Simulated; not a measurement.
Entries from a set of simulations; values are calculated unless marked as measured.

**MgTl (Pm-3m): relaxing the cell for a phonon run**

Symmetry: Pm-3m, No. 221, cubic system. Conventional cell: a = 3.622 Å, b = 3.622 Å, c = 3.622 Å, α = 90.00°, β = 90.00°, γ = 90.00°. Nearest to Mg lie 8 Tl at 3.14 Å. Tl has 8 Mg at 3.14 Å nearest. Farther neighbours are not listed.

```xyz
2
Lattice="3.6225 0.0000 0.0000 0.0000 3.6225 0.0000 0.0000 0.0000 3.6225" Properties=species:S:1:pos:R:3 pbc="T T T"
Mg    0.0000    0.0000    0.0000
Tl    1.8112    1.8112    1.8112
```

| Item | Value |
| --- | --- |
| method | DFT PBEsol, scalar-relativistic, plane waves, PAW |
| program | unnamed code |
| settings of one run | cutoff 420 eV, 12×12×12 k-mesh, Methfessel-Paxton occupations, smearing width 0.15 eV |
| cost | 3 runs, 25 s in all on 4 threads of Arm Neoverse N1, shared host (the runs of this entry) |
| notes | The database entry behind the starting cell differs from later determinations by our own check (0.1 to 0.3 % short, probably kX units). The runs are without spin polarisation, although the cell has an odd electron count. Spin-orbit coupling is left out, which can matter for the heavy elements here. |
| space group after relaxation (within 0.01 Å) | Pm-3m |
| lattice constant a | 3.622 Å |
| lattice constant b | 3.622 Å |
| lattice constant c | 3.622 Å |
| volume per atom | 23.8 Å³ |

The forces vanish by symmetry and the pressure is 0.010 GPa, within the tolerances set. The cell now holds 23.77 Å³/atom. The relaxation keeps the symmetry of its start, so it says nothing on stability against lower symmetry.

[Logs are printed without paths, hosts, clocks, repeated set-up lines and the standing remarks that a program may print on its own settings, such as how far it seeks lower states.]

[Hosts, paths, dates, database ids (printed as entryN), source tags and the programs' standing remarks are cut or masked in the printed files.]
